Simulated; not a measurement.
**The vacancy V_F in LiF (Fm-3m) at charge +1**

How does the lattice of LiF (Fm-3m) respond to V_F at charge +1, and which states lie at the filling edge? The model is a cell of 54 host atoms with 1 F taken out.

Calculated with an electronic-structure code; plane-wave PAW DFT, PBEsol; relaxation and single points of a defect supercell at fixed charge in a uniform background.

### 1. Set-up

The cell holds 53 atoms: 27 Li and 26 F. Its edges and angles: a = 8.372 Å, b = 8.372 Å, c = 8.372 Å, α = 60.0°, β = 60.0°, γ = 60.0°. It derives from LiF (space group Fm-3m). Nearest the centre at fractional (0.500, 0.500, 0.500): Li28 at 1.97 Å, Li32 at 1.97 Å, Li44 at 1.97 Å, Li34 at 1.97 Å, Li50 at 1.97 Å, Li46 at 1.97 Å, F16 at 2.79 Å, F39 at 2.79 Å. The cell carries charge +1.

Coordinates:

```xyz
53
Lattice="0.0000 5.9197 5.9197 5.9197 0.0000 5.9197 5.9197 5.9197 0.0000" Properties=species:S:1:pos:R:3 pbc="T T T"
Li    0.0000    0.0000    0.0000
F     1.9732    1.9732    1.9732
Li    1.9732    1.9732    0.0000
F     3.9465    3.9465    1.9732
Li    3.9465    3.9465    0.0000
F     5.9197    5.9197    1.9732
Li    1.9732    0.0000    1.9732
F     3.9465    1.9732    3.9465
Li    3.9465    1.9732    1.9732
F     5.9197    3.9465    3.9465
Li    5.9197    3.9465    1.9732
F     7.8930    5.9197    3.9465
Li    3.9465    0.0000    3.9465
F     5.9197    1.9732    5.9197
Li    5.9197    1.9732    3.9465
F     7.8930    3.9465    5.9197
Li    7.8930    3.9465    3.9465
F     9.8662    5.9197    5.9197
Li    0.0000    1.9732    1.9732
F     1.9732    3.9465    3.9465
Li    1.9732    3.9465    1.9732
F     3.9465    5.9197    3.9465
Li    3.9465    5.9197    1.9732
F     5.9197    7.8930    3.9465
Li    1.9732    1.9732    3.9465
F     3.9465    3.9465    5.9197
Li    3.9465    3.9465    3.9465
Li    5.9197    5.9197    3.9465
F     7.8930    7.8930    5.9197
Li    3.9465    1.9732    5.9197
F     5.9197    3.9465    7.8930
Li    5.9197    3.9465    5.9197
F     7.8930    5.9197    7.8930
Li    7.8930    5.9197    5.9197
F     9.8662    7.8930    7.8930
Li    0.0000    3.9465    3.9465
F     1.9732    5.9197    5.9197
Li    1.9732    5.9197    3.9465
F     3.9465    7.8930    5.9197
Li    3.9465    7.8930    3.9465
F     5.9197    9.8662    5.9197
Li    1.9732    3.9465    5.9197
F     3.9465    5.9197    7.8930
Li    3.9465    5.9197    5.9197
F     5.9197    7.8930    7.8930
Li    5.9197    7.8930    5.9197
F     7.8930    9.8662    7.8930
Li    3.9465    3.9465    7.8930
F     5.9197    5.9197    9.8662
Li    5.9197    5.9197    7.8930
F     7.8930    7.8930    9.8662
Li    7.8930    7.8930    7.8930
F     9.8662    9.8662    9.8662
```

Screening for the image-charge correction: ε∞ = 2.09, ε0 = 9.46, from a response run on this crystal (DFPT, PBEsol) at that run's own cell.

The relaxed host is scaled by −1.5 % along all axes; the dielectric constants are those of the unstrained host.

The cell's shortest repeat is 8.4 Å.

### 2. Geometry, PBEsol

Random displacements of about 0.05 Å break the site symmetry at the start, so that the relaxation can reach a distorted minimum if there is one. Forces are taken at one point at (¼, ¼, ¼). The cell holds 1 electron fewer than the neutral one, with a uniform background that keeps it neutral on the whole.

The input, qp1.relax/input.yaml:

```yaml
crystal:
  lattice:
    - [0.0, 1.97324444, 1.97324444]
    - [1.97324444, 0.0, 1.97324444]
    - [1.97324444, 1.97324444, 0.0]
  atoms:
    - { symbol: Li, position: [0.0, 0.0, 0.0] }
    - { symbol: F, position: [0.5, 0.5, 0.5] }
  supercell: [3, 3, 3]
  defects: [{ vacancy: 27 }]
total_charge: 1
basis:
  ecutwfc: 420
  xc_grid: 2
hamiltonian:
  xc: pbesol
  pseudopotentials: { kind: paw, paw: { folder: soft_1 }, xc_functional: pbe }
kpoints:
  mp_grid: { grid: [1, 1, 1], shift: [0.25, 0.25, 0.25] }
scf:
  occupations: { method: fixed }
  max_iter: 100
output:
  forces: true
  charged_corrections: { epsilon: 2.09, static_epsilon: 9.46 }
relax:
  f_tol: 0.02
  max_steps: 80
  random_displacement: { amplitude: 0.05, seed: 8360 }
checkpoint:
  write: "../qp1.relax.run"
  compress: false
  write_wavefunctions: true
  write_every: 100000
```

Started as:

```console
> dft run input.yaml --threads 4 --pin off --max-ram 7536MiB --backend cpu --events-out ev --progress --plain --runs-dir out
```

Numbers of over 12 decimals in the logs are rounded to 6 here.

Output:

```text
[... repeated set-up lines and file paths are left out, and long positions are rounded to six places ...]
Engine: dft, aarch64-unknown-linux-gnu
Pseudopotentials: kind: paw
Pseudopotential: Li, paw, valence charge 3, recommended cutoff 420 eV (normal), soft_1/Li.paw
Pseudopotential: F, paw, valence charge 7, recommended cutoff 420 eV (normal), soft_1/F.paw
Functional definition: PBEsol
  exchange = pbesol_x
  correlation = pbesol_c
Crystal: 53 atoms, lattice volume = 414.893 Å³
Basis set: ecut = 420 eV, 7991 PW (Γ), exchange–correlation on 120×120×120 points (8 copies of the dense FFT grid, shifted against one another)
Bands: 184, of which v1, the nominal top of the filled ones, is band 131 counted from 1 (130 counted from 0)
Symmetry: 1 space group operations
k-points: 1
Non-local potential: Li, projectors of the file, l = 0: 3, l = 1: 2, l = 2: 1
Non-local potential: F, projectors of the file, l = 0: 2, l = 1: 2, l = 2: 1
PAW form: soft (Blöchl's): semilocal exchange-correlation on the pseudo side does not see the compensation charge
PAW frozen core: F, regenerated for the run's functional, and the local potential with it (the file was generated under x = pbe(κ = 0.804, μ = 0.219515), c = pbe(β = 0.066725))
PAW one-centre angular grid: Li, 110 points (default); XC on 64 Gauss nodes
PAW one-centre angular grid: F, 110 points (default); XC on 64 Gauss nodes
Initial density: superposition of atomic densities (chi_scale 0.1, normalization cell, long waves kept (reshape's long-wave potential 0.31 eV rms))
Initial wavefunctions: pseudopotential atomic-orbital guess
Functional: x = pbesol(κ = 0.804, μ = 0.123457), c = pbesol(β = 0.046)
SCF iter   1: F=—  HF=-26375.658885 eV  |F-HF|=—  |Δ(HF+E_count)|=         —  Δρ=6.25e-2  dr2=8.86e0  ethr=3.10e-3  ⟨swp⟩=4.0  Hψ=608  notcnv=0  defer=48
preconditioner: auto → Resta (q_TF=auto, 2.527 Å⁻¹)  ε∞=2.7  [insulator: Δε(μ)=5.007 eV  Ē_g=19.961 eV  n_scr=112 (ndim 8)  ℏωp=26.3 eV  f_vac=0.000  ε∞_Penn≈2.7]
SCF iter   2: F=—  HF=-26377.323792 eV  |F-HF|=—  |Δ(HF+E_count)|=    1.66e0  Δρ=3.51e-2  dr2=2.98e0  ethr=3.10e-3  ⟨swp⟩=2.0  Hψ=197  notcnv=0  defer=48
SCF iter   3: F=—  HF=-26378.259392 eV  |F-HF|=—  |Δ(HF+E_count)|=   9.36e-1  Δρ=1.68e-2  dr2=6.04e-1  ethr=1.14e-3  ⟨swp⟩=3.0  Hψ=220  notcnv=0  defer=51
SCF iter   4: F=—  HF=-26378.120442 eV  |F-HF|=—  |Δ(HF+E_count)|=   1.39e-1  Δρ=2.19e-3  dr2=1.61e-2  ethr=2.31e-4  ⟨swp⟩=2.0  Hψ=239  notcnv=0  defer=51
SCF iter   5: F=—  HF=-26378.138512 eV  |F-HF|=—  |Δ(HF+E_count)|=   1.81e-2  Δρ=8.73e-4  dr2=2.03e-3  ethr=6.16e-6  ⟨swp⟩=3.0  Hψ=271  notcnv=0  defer=51
SCF iter   6: F=—  HF=-26378.139066 eV  |F-HF|=—  |Δ(HF+E_count)|=   5.53e-4  Δρ=3.23e-4  dr2=3.69e-4  ethr=7.76e-7  ⟨swp⟩=2.0  Hψ=283  notcnv=0  defer=51
SCF iter   7: F=—  HF=-26378.139322 eV  |F-HF|=—  |Δ(HF+E_count)|=   2.57e-4  Δρ=7.66e-5  dr2=4.48e-5  ethr=1.41e-7  ⟨swp⟩=2.0  Hψ=216  notcnv=0  defer=51
SCF iter   8: F=-26378.139403 eV  HF=-26378.139402 eV  |F-HF|=1.24e-6  |Δ(HF+E_count)|=   8.00e-5  Δρ=3.35e-5  dr2=3.83e-6  ethr=3.82e-9  ⟨swp⟩=4.0  Hψ=466  notcnv=0
SCF 1 converged in 8 iterations: F = -26378.139403 eV  dr2 = 3.83e-6
  greatest PAW one-centre occupation: 1.000 electrons in one spin orbital (limit 2), on the Li atom at site 8 (counted from 0), in its partial waves of l = 0
relax step   1: F+E_penalty+E_count = -26378.13940340 eV  Δ(F+E_penalty+E_count) = +0.000e0 eV  max|allowed force component| = 1.584e0 eV/Å  Δτ_max = 0.0000 Å  (8 SCF iters, dr2 threshold 1.00e-5 eV, accepted)
[... the SCF cycles and remarks between the steps are left out from here to the last step ...]
relax step   2: F+E_penalty+E_count = -26379.16710912 eV  Δ(F+E_penalty+E_count) = -1.028e0 eV  max|allowed force component| = 6.382e-1 eV/Å  Δτ_max = 0.1408 Å  (6 SCF iters, dr2 threshold 1.00e-4 eV, accepted)
relax step   3: F+E_penalty+E_count = -26379.50626576 eV  Δ(F+E_penalty+E_count) = -3.392e-1 eV  max|allowed force component| = 2.931e-2 eV/Å  Δτ_max = 0.0852 Å  (6 SCF iters, dr2 threshold 2.55e-5 eV, accepted)
relax step   4: F+E_penalty+E_count = -26379.50626787 eV  Δ(F+E_penalty+E_count) = -2.106e-6 eV  max|allowed force component| = 2.931e-2 eV/Å  Δτ_max = 0.0000 Å  (3 SCF iters, accepted)
SCF iter   1: F=—  HF=-26379.507442 eV  |F-HF|=—  |Δ(HF+E_count)|=         —  Δρ=9.74e-4  dr2=1.46e-3  ethr=7.00e-6  ⟨swp⟩=5.0  Hψ=341  notcnv=0  defer=51
SCF iter   2: F=—  HF=-26379.507835 eV  |F-HF|=—  |Δ(HF+E_count)|=   3.92e-4  Δρ=5.01e-4  dr2=4.45e-4  ethr=5.57e-7  ⟨swp⟩=1.0  Hψ=192  notcnv=0  defer=51
SCF iter   3: F=—  HF=-26379.508004 eV  |F-HF|=—  |Δ(HF+E_count)|=   1.69e-4  Δρ=9.73e-5  dr2=2.40e-5  ethr=1.70e-7  ⟨swp⟩=3.0  Hψ=309  notcnv=0  defer=44
SCF iter   4: F=—  HF=-26379.508184 eV  |F-HF|=—  |Δ(HF+E_count)|=   1.80e-4  Δρ=3.10e-5  dr2=1.91e-6  ethr=9.18e-9  ⟨swp⟩=3.0  Hψ=242  notcnv=0  defer=44
SCF iter   5: F=—  HF=-26379.508185 eV  |F-HF|=—  |Δ(HF+E_count)|=   7.30e-7  Δρ=6.64e-6  dr2=1.18e-7  ethr=7.29e-10  ⟨swp⟩=2.0  Hψ=223  notcnv=0  defer=44
SCF iter   6: F=-26379.508185 eV  HF=-26379.508185 eV  |F-HF|=2.32e-8  |Δ(HF+E_count)|=   1.06e-7  Δρ=3.82e-6  dr2=3.27e-8  ethr=3.82e-11  ⟨swp⟩=3.0  Hψ=450  notcnv=0
SCF 5 converged in 6 iterations: F = -26379.508185 eV  dr2 = 3.27e-8
relax step   5: F+E_penalty+E_count = -26379.50818481 eV  Δ(F+E_penalty+E_count) = -1.917e-3 eV  max|allowed force component| = 2.146e-3 eV/Å  Δτ_max = 0.0092 Å  (6 SCF iters, accepted)
NSCF: frozen V_eff on 1 k-points
the band table was solved once a step of the walk had ended and its energy, with any forces and stress, was formed, with the checks that follow a solve (896 applications of the Hamiltonian). They found nothing against the state; [...]
SCF converged after 6 iterations
Free energy (F): -26379.508185 eV
Harris-Foulkes:  -26379.508185 eV  (|F-HF|=2.32e-8)
Internal energy: -26379.508185 eV  (E = F + TS)
E sigma→0 (E₀):  -26379.508185 eV
Fermi energy:    1.204490 eV
--- Per-component energies (eV) ---
  E_band       = -3048.611410
  E_kinetic    = 5631.863088
  E_local      = -17229.828771  (includes V_loc(G=0)·N_el)
  E_nonlocal   = 1754.869981
  E_hartree    = 6014.675769
  E_xc         = -2238.217356
  E_vxc        = -2891.733706  (∫ρ·V_xc dr)
  E_paw        = -5768.404636  (= ΣΔE_a)
  E_vpaw       = -2343.172475  (= ΣTr[D̂ρ^β])
  E_aug_tail   = 0.026317  (compensation charges beyond the density's cutoff)
  E_ewald      = -14545.596086
  E_core_change = 1.103509  (= ΣΔE_core)
  E_smearing   = -0.000000  (= −TS)
  E_closure    = 0.000000  (closes the sum)
  E_deformation_potential = 16.297191  (in the stress; not in F)
  Σ components = -26379.508185   (vs F -26379.508185, Δ=0.00e0)
--- Forces (eV/Å), atoms counted from 1 ---
  atom   1  Li    -0.00003859     0.00012759    -0.00055364
  atom   2  F     -0.00059020    -0.00065169     0.00025098
  [... 7 atoms left out ...]
  atom  10  F     -0.00005940     0.00125155     0.00210710
  [... 15 atoms left out ...]
  atom  26  F      0.00084240     0.00065461    -0.00002153
  [... 1 atom left out ...]
  atom  28  Li    -0.00032437    -0.00133390     0.00012673
  [... 2 atoms left out ...]
  atom  31  F      0.00043078    -0.00157841     0.00149552
  atom  32  Li    -0.00107123    -0.00001053    -0.00162774
  [... 1 atom left out ...]
  atom  34  Li    -0.00028462     0.00107776     0.00011333
  [... 8 atoms left out ...]
  atom  43  F     -0.00021728     0.00017417     0.00054132
  atom  44  Li     0.00087880    -0.00035402    -0.00056596
  [... 1 atom left out ...]
  atom  46  Li     0.00037271    -0.00014320     0.00148880
  [... 3 atoms left out ...]
  atom  50  Li     0.00006155     0.00157278    -0.00042524
  [... 3 atoms left out ...]
  max |Σ_I F_I| component: 7.83e-6 eV/Å
--- Charged-cell corrections in eV (Makov–Payne, q = +1.000 e, ε = 9.460) ---
  F (periodic)     = -26379.508185  (uncorrected; the corrections below are reported, never added to it)
  E_corr1          = +0.294730  (monopole, q²α_M/2εL)
  F Makov-Payne    = -26379.213454  (F + E_corr1; no measured alignment; for a localised charge, not one spread in a band: unchecked)
  no potential alignment in this run, which stands beside a crystal: run the host's input off dft write-host-input, and read the two finished runs by dft place-levels (neither reads a slab, a wire or a sheet, whose cell leaves a vacuum)
--- Band table (eV) ---
  k-point 0: bands = ["-38.9643", "-38.9516", "-38.9499", "-38.9498", [... 176 left out ...] "19.0967", "19.1514", "19.1517", "19.6233"]
--- Relaxed structure (5 steps of the walk, 5 accepted, 0 SCFs on fresh bases) ---
  F+E_penalty+E_count = -26379.50818481 eV   max|allowed force component| = 2.146e-3 eV/Å
  atoms:
    - { symbol: Li, position: [-0.000525, -0.000202, 0.000864] }
    - { symbol: F, position: [0.165869, 0.166199, 0.167317] }
    [... 7 atoms left out ...]
    - { symbol: F, position: [0.173105, 0.499789, 0.500897] }
    [... 15 atoms left out ...]
    - { symbol: F, position: [0.499463, 0.499792, 0.174529] }
    [... 1 atom left out ...]
    - { symbol: Li, position: [0.317101, 0.317386, 0.683210] }
    [... 2 atoms left out ...]
    - { symbol: F, position: [0.499461, 0.826163, 0.174509] }
    - { symbol: Li, position: [0.317097, 0.682145, 0.318499] }
    [... 1 atom left out ...]
    - { symbol: Li, position: [0.317127, 0.682201, 0.683240] }
    [... 8 atoms left out ...]
    - { symbol: F, position: [0.825860, 0.499785, 0.174476] }
    - { symbol: Li, position: [0.681812, 0.317399, 0.318462] }
    [... 1 atom left out ...]
    - { symbol: Li, position: [0.681823, 0.317439, 0.683270] }
    [... 3 atoms left out ...]
    - { symbol: Li, position: [0.681816, 0.682212, 0.318541] }
    [... 3 atoms left out ...]
```

It took 15 s on 4 threads of Arm Neoverse V1, shared host; peak memory 0.76 GiB; 56 s of CPU time.

The steps of the relaxation:

```
step  energy less that of the first step (eV)  largest force component (eV/Å)
   1                                   0.0000                          1.5839
   2                                  -1.0277                          0.6382
   3                                  -1.3669                          0.0293
   4                                  -1.3669                          0.0293
   5                                  -1.3688                          0.0021
```

The atoms that moved most (Å, from the sites as typed, ahead of the random displacement, the mean shift of all atoms taken out):

```
atom      dx      dy      dz  length
Li44  -0.186   0.000   0.000   0.186
Li50   0.000   0.000   0.186   0.186
Li34   0.186   0.000   0.000   0.186
Li28   0.000   0.000  -0.186   0.186
Li46   0.000   0.186   0.000   0.186
Li32   0.000  -0.186   0.000   0.186
 F29  -0.042  -0.042   0.000   0.059
 F22   0.041   0.000   0.042   0.059
```

The largest force component ends at 0.0021 eV/Å, within the tolerance of 0.02 eV/Å. The energy fell by 1.37 eV, counted from the randomly displaced start.

The atoms nearest to the centre after the run:

```
atom  distance (Å)
Li50         2.155
Li44         2.156
Li32         2.157
Li46         2.161
Li34         2.163
Li28         2.164
 F43         2.727
 F31         2.728
 F26         2.728
 F45         2.731
 F39         2.731
 F33         2.732
 F22         2.732
 F10         2.734
 F16         2.734
 F29         2.736
```

[end of part 1 of 2]

[Logs are printed without paths, hosts, clocks, repeated set-up lines and the standing remarks that a program may print on its own settings, such as how far it seeks lower states.]

[Hosts, paths, dates, database ids (printed as entryN), source tags and the programs' standing remarks are cut or masked in the printed files.]

[A defect's name tells the site on which it was built; relaxed atoms can leave that site.]

[For some hosts the program warned that the k-mesh of the response run may be too coarse for force constants and the static dielectric constant; such warnings are not shown here.]
